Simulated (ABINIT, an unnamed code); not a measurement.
## How the form of the self-energy moves the gap of AlAs (F-43m)

Wanted: the gap of AlAs (F-43m) under several approximations, with cost.

Method: PBE and many-body steps on it, plane waves, in ABINIT 10.8.3.

**Experimental background.**

- Gap 3.018 eV: lowest direct gap at Gamma; earlier measurement quoted from literature, technique not stated; 300 K; bulk crystal (pure AlAs, literature value used as model input) (quoted in “Simultaneous Measurement of Mid-Infrared Refractive Indices in Thin-Film Heterostructures: Methodology and Results for GaAs/AlGaAs”, 2023, arxiv:2301.08293).

## (1) Starting point

The structure is cubic, space group F-43m (No. 216). Conventional cell: a = 5.661 Å, b = 5.661 Å, c = 5.661 Å, α = 90.00°, β = 90.00°, γ = 90.00°. Nearest to Al lie 4 As at 2.45 Å. Nearest to As lie 4 Al at 2.45 Å. Farther neighbours are not listed.

The cell and positions come from the Crystallography Open Database and are kept as given unless a step says otherwise.

## (2) Empty states on the mesh, 6×6×6 mesh, 424 bands

This step: ABINIT 10.8.3; DFT, PBE, plane waves, norm-conserving pseudopotentials.

The sums over transitions need many empty states on a uniform mesh; this step solves for them.

run.abi reads:

```
acell 3*1.0 Angstrom
rprim 
  0.000000000000 2.830400000000 2.830400000000
  2.830400000000 0.000000000000 2.830400000000
  2.830400000000 2.830400000000 -0.000000000000
ntypat 2
znucl 13 33
natom 2
typat 1 2
xred 
  0.000000000000 0.000000000000 0.000000000000
  0.250000000000 0.250000000000 0.250000000000
pp_dirpath "pseudos"
pseudos "Al.upf, As.upf"
ecut 38
ngkpt 6 6 6
nshiftk 1
shiftk 0 0 0
kptopt 1
chksymbreak 0
irdden 1
istwfk *1
nband 424
prtvol 0
optdriver 6
gwr_task "HDIAGO"
paral_kgb 0
occopt 1
indata_prefix "in"
outdata_prefix "out"
tmpdata_prefix "tmp"
```

The run is started by

```console
$ OMP_NUM_THREADS=1 mpirun -n 4 abinit run.abi > log
```

The program printed:

```text
.Version 10.8.3 of ABINIT. v10.8.2 released Aug 2026.

 Symmetries : space group F-4 3 m (#216); Bravais cF (face-center cubic)
[... echo of the input left out ...]
== DATASET  1 ==================================================================
-   mpi_nproc: 4, omp_nthreads: 1 (-1 if OMP is not activated)

--- !DatasetInfo
iteration_state: {dtset: 1, }
dimensions: {natom: 2, nkpt: 16, mband: 424, nsppol: 1, nspinor: 1, nspden: 1, mpw: 3479, }
cutoff_energies: {ecut:  38.0, pawecutdg:  -1.0, }
[...]
Indirect band gap semiconductor
 Fundamental gap:     1.436 (eV)
   VBM:     3.572 (eV) at k: [ 0.0000E+00,  0.0000E+00,  0.0000E+00]
   CBM:     5.009 (eV) at k: [ 5.0000E-01,  5.0000E-01,  0.0000E+00]
 Direct gap:         2.045 (eV) at k: [ 0.0000E+00,  0.0000E+00,  0.0000E+00]

== END DATASET(S) ==============================================================
================================================================================

 -outvars: echo values of variables after computation  --------
           etotal      0.0000000000E+00
            nband         424
             nkpt          16
          spgroup         216
 [... the other variables as echoed above ...]

 Calculation completed.
```

Run time: 2.2 min. Hardware: 4 MPI ranks of Arm Neoverse V1, shared host; peak memory 2.8 GiB.

This step gave:

* gap: 1.436 eV
* k of the valence top: 0, 0, 0
* k of the conduction bottom: 0.5, 0.5, 0
* least direct gap: 2.045 eV
* k points computed: 16
* lowest point of the top converged band, above the valence top: 236.7813 eV

On this mesh the gap is 1.436 eV.

The density comes from a self-consistent run that is not shown.

## (3) Screening, 6×6×6 mesh, 175 bands, screening to 212.2 eV

The RPA dielectric matrix is built and inverted for each q.

This step: RPA screening on PBE, plane waves, norm-conserving pseudopotentials.

run.abi: that of step 2 with these lines changed.

```diff
@@ -20,10 +20,11 @@
 chksymbreak 0
-irdden 1
 istwfk *1
-nband 424
-prtvol 0
-optdriver 6
-gwr_task "HDIAGO"
-paral_kgb 0
 occopt 1
+irdwfk 1
+optdriver 3
+nband 175
+ecuteps 7.8
+inclvkb 2
+awtr 1
+symchi 1
 indata_prefix "in"
```

The program printed:

```text
.Version 10.8.3 of ABINIT. v10.8.2 released Aug 2026.

 Symmetries : space group F-4 3 m (#216); Bravais cF (face-center cubic)
[... echo of the input left out ...]
== DATASET  1 ==================================================================
-   mpi_nproc: 4, omp_nthreads: 1 (-1 if OMP is not activated)

--- !DatasetInfo
iteration_state: {dtset: 1, }
dimensions: {natom: 2, nkpt: 16, mband: 175, nsppol: 1, nspinor: 1, nspden: 1, mpw: 3479, }
cutoff_energies: {ecut:  38.0, pawecutdg:  -1.0, }
electrons: {nelect:   1.80000000E+01, charge:   0.00000000E+00, occopt:   1.00000000E+00, tsmear:   1.00000000E-02, }

 SCREENING: Calculation of the susceptibility and dielectric matrices

 Based on a program developped by R.W. Godby, V. Olevano, G. Onida, and L. Reining.
 Incorporated in ABINIT by V. Olevano, G.-M. Rignanese, and M. Torrent.
.Using double precision arithmetic ; gwpc =  8

[... cell and pseudopotentials left out ...]
--------------------------------------------------------------------------------

 ==== K-mesh for the wavefunctions ====
 Number of points in the irreducible wedge :    16
[... list of points left out ...]
 Together with 24 symmetry operations and time-reversal symmetry
 yields   216 points in the full Brillouin Zone.

 ==== Q-mesh for the screening function ====
 Number of points in the irreducible wedge :    16
[... list of points left out ...]
 Together with 24 symmetry operations and time-reversal symmetry
 yields   216 points in the full Brillouin Zone.

 setmesh: FFT mesh size selected  =    32x   32x   32
          total number of points  =        32768

 vcoul_init : cutoff-mode = AUXILIARY_FUNCTION
 q-points for optical limit:   1
     1)      0.000010    0.000020    0.000030

- screening: taking advantage of time-reversal symmetry
- Maximum band index for partially occupied states nbvw = 9
- Remaining bands to be divided among processors   nbcw = 166
- Number of bands treated by each node ~41

 Number of electrons calculated from density =   18.0000; Expected =   18.0000
 average of density, n =  0.058817
 r_s =    1.5952
 omega_plasma =   23.3941 [eV]

 calculating chi0 at frequencies [eV] :
  1    0.000000E+00    0.000000E+00
  2    0.000000E+00    2.339413E+01

--------------------------------------------------------------------------------
  q-point number  1        q = ( 0.000000, 0.000000, 0.000000) [r.l.u.]
--------------------------------------------------------------------------------
[... chi0 elements left out ...]
 For q-point:  0.000010 0.000020 0.000030
  dielectric constant =  10.1410
  dielectric constant without local fields =  11.5039

  Average fulfillment of the sum rule on Im[epsilon] for q-point    1 :     82.30  [%]
[... wings left out ...]
  q-point number  2        q = ( 0.166667, 0.000000, 0.000000) [r.l.u.]
--------------------------------------------------------------------------------
[... chi0 elements left out ...]
  Average fulfillment of the sum rule on Im[epsilon] for q-point    2 :     98.97  [%]

 [... 14 further q-points ...]
```

It took 5.3 min on 4 MPI ranks; peak memory 2.3 GiB.

Numbers from this step:

```yaml
eps_infinity_with_local_fields_on_this_mesh_along_the_program_s_q_direction: 10.14
the_same_without_local_fields: 11.50
plasma_frequency: 23.39 eV
plane_waves_in_the_screening_matrix: 331
```

Local fields lower ε∞ by 12 %.

## (4) G0W0, Godby-Needs plasmon pole

The self-energy is evaluated for the states that the input lists, and the levels follow from it, in one-shot runs by the linearised quasiparticle equation.

This step: G0W0 on PBE, plane waves, norm-conserving pseudopotentials.

run.abi: that of step 3 with these lines changed.

```diff
@@ -23,8 +23,17 @@
 irdwfk 1
-optdriver 3
+optdriver 4
 nband 175
+gwcalctyp 0
+ecutsigx 38
+symsigma 1
+nkptgw 2
+kptgw 
+  0.0000000000 0.0000000000 0.0000000000
+  0.5000000000 0.5000000000 0.0000000000
+bdgw 
+  7 13
+  8 11
 ecuteps 7.8
-inclvkb 2
-awtr 1
-symchi 1
+irdscr 1
+ppmodel 1
 indata_prefix "in"
```

The program printed:

```text
.Version 10.8.3 of ABINIT. v10.8.2 released Aug 2026.

 Symmetries : space group F-4 3 m (#216); Bravais cF (face-center cubic)
[... echo of the input left out ...]
== DATASET  1 ==================================================================
-   mpi_nproc: 4, omp_nthreads: 1 (-1 if OMP is not activated)

--- !DatasetInfo
iteration_state: {dtset: 1, }
dimensions: {natom: 2, nkpt: 16, mband: 175, nsppol: 1, nspinor: 1, nspden: 1, mpw: 3479, }
cutoff_energies: {ecut:  38.0, pawecutdg:  -1.0, }
electrons: {nelect:   1.80000000E+01, charge:   0.00000000E+00, occopt:   1.00000000E+00, tsmear:   1.00000000E-02, }

 SIGMA: Calculation of the GW corrections

 Based on a program developped by R.W. Godby, V. Olevano, G. Onida, and L. Reining.
 Incorporated in ABINIT by V. Olevano, G.-M. Rignanese, and M. Torrent.
.Using double precision arithmetic ; gwpc =  8

[... cell and pseudopotentials left out ...]
--------------------------------------------------------------------------------

 ==== K-mesh for the wavefunctions ====
 Number of points in the irreducible wedge :    16
[... list of points left out ...]
 Together with 24 symmetry operations and time-reversal symmetry
 yields   216 points in the full Brillouin Zone.

 ==== Q-mesh for screening function ====
 Number of points in the irreducible wedge :    16
[... list of points left out ...]
 Together with 24 symmetry operations and time-reversal symmetry
 yields   216 points in the full Brillouin Zone.

 vcoul_init : cutoff-mode = AUXILIARY_FUNCTION
 q-points for optical limit:   1
     1)      0.000010    0.000020    0.000030
 setmesh: FFT mesh size selected  =    45x   45x   45
          total number of points  =        91125

 Number of electrons calculated from density =   18.0000; Expected =   18.0000
 average of density, n =  0.058817
 r_s =    1.5952
 omega_plasma =   23.3941 [eV]

 === KS Band Gaps ===
  >>>> For spin  1
   Minimum direct gap =   2.0450 [eV], located at k-point      :   0.0000  0.0000  0.0000
   Fundamental gap    =   1.4364 [eV], Top of valence bands at :   0.0000  0.0000  0.0000
                                       Bottom of conduction at :   0.5000  0.5000  0.0000
 SIGMA fundamental parameters:
 PLASMON POLE MODEL  1
 number of plane-waves for SigmaX                 3479
 number of plane-waves for SigmaC and W            331
 number of plane-waves for wavefunctions          3479
 number of bands                                   175
 number of independent spin polarizations            1
 number of spinorial components                      1
 number of k-points in IBZ                          16
 number of q-points in IBZ                          16
 number of symmetry operations                      24
 number of k-points in BZ                          216
 number of q-points in BZ                          216
 number of frequencies for dSigma/dE                 9
 frequency step for dSigma/dE [eV]                0.25
 number of omega for Sigma on real axis              0
 max omega for Sigma on real axis  [eV]           0.00
 zcut for avoiding poles [eV]                     0.10

 EPSILON^-1 parameters (SCR file):
 dimension of the eps^-1 matrix on file            331
 dimension of the eps^-1 matrix used               331
 number of plane-waves for wavefunctions          3479
 number of bands                                   175
 number of q-points in IBZ                          16
 number of frequencies                               2
 number of real frequencies                          1
 number of imag frequencies                          1

 matrix elements of self-energy operator (all in [eV])

 Perturbative Calculation

--- !SelfEnergy_ee
iteration_state: {dtset: 1, }
kpoint     : [   0.000,    0.000,    0.000, ]
spin       : 1
KS_gap     :    2.045
QP_gap     :    3.101
Delta_QP_KS:    1.056
data: !SigmaeeData |
     Band     E0 <VxcDFT>   SigX SigC(E0)      Z dSigC/dE  Sig(E)    E-E0       E
        7   3.572 -12.465 -15.110   1.161   0.782  -0.279 -13.626  -1.160   2.412
        8   3.572 -12.465 -15.110   1.161   0.782  -0.279 -13.626  -1.160   2.412
        9   3.572 -12.465 -15.110   1.161   0.782  -0.279 -13.626  -1.160   2.412
       10   5.617 -11.525  -7.852  -3.805   0.791  -0.264 -11.629  -0.105   5.513
       11   7.866  -9.431  -4.948  -4.362   0.780  -0.282  -9.336   0.095   7.961
       12   7.866  -9.431  -4.948  -4.362   0.780  -0.282  -9.336   0.095   7.961
       13   7.866  -9.431  -4.948  -4.362   0.780  -0.282  -9.336   0.095   7.961

--- !SelfEnergy_ee
iteration_state: {dtset: 1, }
kpoint     : [   0.500,    0.500,    0.000, ]
spin       : 1
KS_gap     :    3.609
QP_gap     :    4.684
Delta_QP_KS:    1.075
data: !SigmaeeData |
     Band     E0 <VxcDFT>   SigX SigC(E0)      Z dSigC/dE  Sig(E)    E-E0       E
        8   1.400 -11.210 -14.560   1.839   0.764  -0.308 -12.365  -1.154   0.245
        9   1.400 -11.210 -14.560   1.839   0.764  -0.308 -12.365  -1.154   0.245
       10   5.009  -8.331  -4.737  -3.693   0.800  -0.250  -8.411  -0.079   4.929
       11   5.873  -8.984  -5.211  -3.742   0.798  -0.253  -8.960   0.024   5.898

== END DATASET(S) ==============================================================
================================================================================

 -outvars: echo values of variables after computation  --------
           etotal      0.0000000000E+00
            nband         175
             nkpt          16
          spgroup         216
 [... the other variables as echoed above ...]

 Calculation completed.
```

It took 57 s on 4 MPI ranks; peak memory 2.4 GiB; 3.8 min of CPU time.

This step gave:

```yaml
g0w0_gap_on_the_points_computed: 2.517 eV
starting_gap_on_the_mesh: 1.436 eV
k_of_the_valence_top: 0, 0, 0
k_of_the_conduction_bottom: 0.5, 0.5, 0
z_at_the_valence_top: 0.782
z_at_the_conduction_bottom: 0.8
least_direct_g0w0_gap_on_the_computed_points: 3.101 eV
```

The gap on the mesh goes from 1.44 eV to 2.52 eV, a correction of +1.08 eV.

## (5) G0W0, von der Linden-Horsch plasmon pole

run.abi: that of step 4 with these lines changed.

```diff
@@ -37,3 +37,3 @@
 irdscr 1
-ppmodel 1
+ppmodel 3
 indata_prefix "in"
```

The program printed:

```text
.Version 10.8.3 of ABINIT. v10.8.2 released Aug 2026.

 Symmetries : space group F-4 3 m (#216); Bravais cF (face-center cubic)
[... echo of the input left out ...]
== DATASET  1 ==================================================================
-   mpi_nproc: 4, omp_nthreads: 1 (-1 if OMP is not activated)

--- !DatasetInfo
iteration_state: {dtset: 1, }
dimensions: {natom: 2, nkpt: 16, mband: 175, nsppol: 1, nspinor: 1, nspden: 1, mpw: 3479, }
cutoff_energies: {ecut:  38.0, pawecutdg:  -1.0, }
electrons: {nelect:   1.80000000E+01, charge:   0.00000000E+00, occopt:   1.00000000E+00, tsmear:   1.00000000E-02, }

 SIGMA: Calculation of the GW corrections

 Based on a program developped by R.W. Godby, V. Olevano, G. Onida, and L. Reining.
 Incorporated in ABINIT by V. Olevano, G.-M. Rignanese, and M. Torrent.
.Using double precision arithmetic ; gwpc =  8

[... cell and pseudopotentials left out ...]
--------------------------------------------------------------------------------

 ==== K-mesh for the wavefunctions ====
 Number of points in the irreducible wedge :    16
[... list of points left out ...]
 Together with 24 symmetry operations and time-reversal symmetry
 yields   216 points in the full Brillouin Zone.

 ==== Q-mesh for screening function ====
 Number of points in the irreducible wedge :    16
[... list of points left out ...]
 Together with 24 symmetry operations and time-reversal symmetry
 yields   216 points in the full Brillouin Zone.

 vcoul_init : cutoff-mode = AUXILIARY_FUNCTION
 q-points for optical limit:   1
     1)      0.000010    0.000020    0.000030
 setmesh: FFT mesh size selected  =    45x   45x   45
          total number of points  =        91125

 Number of electrons calculated from density =   18.0000; Expected =   18.0000
[...]
number of omega for Sigma on real axis              0
 max omega for Sigma on real axis  [eV]           0.00
 zcut for avoiding poles [eV]                     0.10

 EPSILON^-1 parameters (SCR file):
 dimension of the eps^-1 matrix on file            331
 dimension of the eps^-1 matrix used               331
 number of plane-waves for wavefunctions          3479
 number of bands                                   175
 number of q-points in IBZ                          16
 number of frequencies                               2
 number of real frequencies                          1
 number of imag frequencies                          1

 matrix elements of self-energy operator (all in [eV])

 Perturbative Calculation

--- !SelfEnergy_ee
iteration_state: {dtset: 1, }
kpoint     : [   0.000,    0.000,    0.000, ]
spin       : 1
KS_gap     :    2.045
QP_gap     :    3.161
Delta_QP_KS:    1.116
data: !SigmaeeData |
     Band     E0 <VxcDFT>   SigX SigC(E0)      Z dSigC/dE  Sig(E)    E-E0       E
        7   3.572 -12.465 -15.110   0.546   0.848  -0.180 -14.245  -1.779   1.793
        8   3.572 -12.465 -15.110   0.546   0.848  -0.180 -14.245  -1.779   1.793
        9   3.572 -12.465 -15.110   0.546   0.848  -0.180 -14.245  -1.779   1.793
[...]
--- !SelfEnergy_ee
iteration_state: {dtset: 1, }
kpoint     : [   0.500,    0.500,    0.000, ]
spin       : 1
KS_gap     :    3.609
QP_gap     :    4.847
Delta_QP_KS:    1.238
data: !SigmaeeData |
     Band     E0 <VxcDFT>   SigX SigC(E0)      Z dSigC/dE  Sig(E)    E-E0       E
[...]
10   5.009  -8.331  -4.737  -4.339   0.868  -0.152  -8.978  -0.647   4.362
       11   5.873  -8.984  -5.211  -4.400   0.864  -0.157  -9.527  -0.543   5.331

== END DATASET(S) ==============================================================
================================================================================

 -outvars: echo values of variables after computation  --------
           etotal      0.0000000000E+00
            nband         175
             nkpt          16
          spgroup         216
 [... the other variables as echoed above ...]

 Calculation completed.
```

Wall time 21 s (4 MPI ranks); peak memory 2.2 GiB.

Numbers from this step:

| Item | Value |
| --- | --- |
| G0W0 gap on the points computed | 2.569 eV |
| starting gap on the mesh | 1.436 eV |
| k of the valence top | 0, 0, 0 |
| k of the conduction bottom | 0.5, 0.5, 0 |
| Z at the valence top | 0.848 |
| Z at the conduction bottom | 0.868 |
| least direct G0W0 gap on the computed points | 3.161 eV |

Against G0W0 in ABINIT (6×6×6 mesh, 175 bands, screening to 212.2 eV, Godby-Needs plasmon pole), the gap moves by +0.052 eV.

## (6) G0W0, Hybertsen-Louie plasmon pole

run.abi: that of step 5 with these lines changed.

```diff
@@ -37,3 +37,3 @@
 irdscr 1
-ppmodel 3
+ppmodel 2
 indata_prefix "in"
```

The program printed:

```text
.Version 10.8.3 of ABINIT. v10.8.2 released Aug 2026.

 Symmetries : space group F-4 3 m (#216); Bravais cF (face-center cubic)
[... echo of the input left out ...]
== DATASET  1 ==================================================================
-   mpi_nproc: 4, omp_nthreads: 1 (-1 if OMP is not activated)

--- !DatasetInfo
iteration_state: {dtset: 1, }
dimensions: {natom: 2, nkpt: 16, mband: 175, nsppol: 1, nspinor: 1, nspden: 1, mpw: 3479, }
cutoff_energies: {ecut:  38.0, pawecutdg:  -1.0, }
[...]
Band     E0 <VxcDFT>   SigX SigC(E0)      Z dSigC/dE  Sig(E)    E-E0       E
[...]
10   5.009  -8.331  -4.737  -4.083   0.848  -0.179  -8.746  -0.415   4.594
       11   5.873  -8.984  -5.211  -4.161   0.846  -0.182  -9.313  -0.329   5.544

== END DATASET(S) ==============================================================
================================================================================

 -outvars: echo values of variables after computation  --------
           etotal      0.0000000000E+00
            nband         175
             nkpt          16
          spgroup         216
 [... the other variables as echoed above ...]

 Calculation completed.
```

Elapsed: 55 s, on 4 MPI ranks; peak memory 2.3 GiB; 3.7 min of CPU time.

Numbers from this step:

| Quantity | Value |
| --- | --- |
| G0W0 gap on the points computed | 2.634 eV |
| starting gap on the mesh | 1.436 eV |
| k of the valence top | 0, 0, 0 |
| k of the conduction bottom | 0.5, 0.5, 0 |
| least direct G0W0 gap on the computed points | 3.069 eV |

Against G0W0 in ABINIT (6×6×6 mesh, 175 bands, screening to 212.2 eV, Godby-Needs plasmon pole), the gap moves by +0.117 eV.

[end of part 1 of 2]

[Paths, hosts, dates, memory and timing lines, banners, echoed tables and standing remarks are left out of the program output.]

[Logs are printed without paths, hosts, clocks, repeated set-up lines and the standing remarks that a program may print on its own settings, such as how far it seeks lower states.]

[Runs of the session that timed out or met a known fault of the program may be left out.]

[Hosts, paths, dates, database ids (printed as entryN), source tags and the programs' standing remarks are cut or masked in the printed files.]

[G0W0 gaps are taken among the corrected bands and points alone; a level outside them can change the order at an edge.]

[Where the unnamed code stands beside ABINIT at settings called matched, ABINIT's density can come from a denser mesh and the files from another edition; pairs whose starting gaps differed by over 0.03 eV were left out, so agreement reads better than it is.]
